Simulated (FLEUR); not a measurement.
System: CeAg, space group P4/mmm.

```
Ce Ag
1.0
     3.73900    0.00000    0.00000
     0.00000    7.47800    0.00000
     0.00000    3.73900    3.81100
Ce Ag
2 2
Direct
  0.50000 0.00000 0.50000
  0.50000 0.50000 0.50000
  0.00000 0.00000 0.00000
  0.00000 0.50000 0.00000
```

Level of theory: PBE with U = 6 eV on Ce f; all-electron FLAPW, Dirac cores, scalar-relativistic bands with spin-orbit coupling, in FLEUR MaX-R8.1. Run with kmax 3.6 1/bohr, gmax 10.8 1/bohr, muffin tin radii Ce: 2.8, Ag: 2.8 bohr, lmax Ce: [10, 8], Ag: [10, 8], hist occupations, smearing width 0.05 eV, mixer Anderson, mixing 0.05, max iterations 130, stop 0.0001 me/bohr³, collinear spin, spin orbit on, 6×3×6 k-mesh, double counting FLL, axis [001], axis cartesian (0, 0, 1), seeded occupations f states of whole m, Hund's three rules, starting moments 1 -1 0 0 μB. Known weakness: open f shell state may not be lowest. The f shell was seeded by Hund's rules, so the run need not end in the lowest state; crystal-field states that mix several m can carry less. Only 3 starts were tried; other patterns of signs, canted and longer-period orders were not. Open f shells have many stationary orbital fillings, so the state need not be the lowest, and spin-only moments miss the orbital part.

Question: Predict the orbital moment in the sphere, along the spin axis.

Opposed moments of equal size cancel, so the cell has no net moment. Symmetry leaves 2 kinds of site among the 4 atoms, and equivalent atoms carry values of equal size. Of the orbital moment in the sphere, along the spin axis by atom, the largest in size is -2.91 μB, on Ce1.

Orbital moment in the sphere, along the spin axis by atom:

```
atom  orbital moment in the sphere, along the spin axis (μB)
 Ce1                                                   -2.91
 Ce2                                                    2.91
 Ag3                                                    0.00
 Ag4                                                    0.00
```

Wall times in the study that this comes from, which may hold more runs than are used here (FLEUR, SCF, CeAg), all on 4 MPI ranks of Intel Xeon Platinum 8488C (Sapphire Rapids), shared host:

| level | atoms | k-mesh | wall time |
| --- | --- | --- | --- |
| PBE+U, LAPW, spin-polarised | 2 | 6×6×6 | 27 s |
| PBE+U, LAPW, spin-polarised | 4 | 6×3×6 | 91 s |
| PBE+U, LAPW, spin-polarised | 4 | 3×6×6 | 66 s |
| PBE+U, LAPW, spin-orbit | 4 | 6×3×6 | 17 min |

[Logs and program files are shortened in this print: banners, set-up blocks, solver, clock and traceback lines can be left out without a mark of their own.]

[Logs are printed without paths, hosts, clocks, repeated set-up lines and the standing remarks that a program may print on its own settings, such as how far it seeks lower states.]

[Hosts, paths, dates, database ids (printed as entryN), source tags and the programs' standing remarks are cut or masked in the printed files.]

[Where a cell is said to come from a database of computed structures, the database is the Materials Project.]
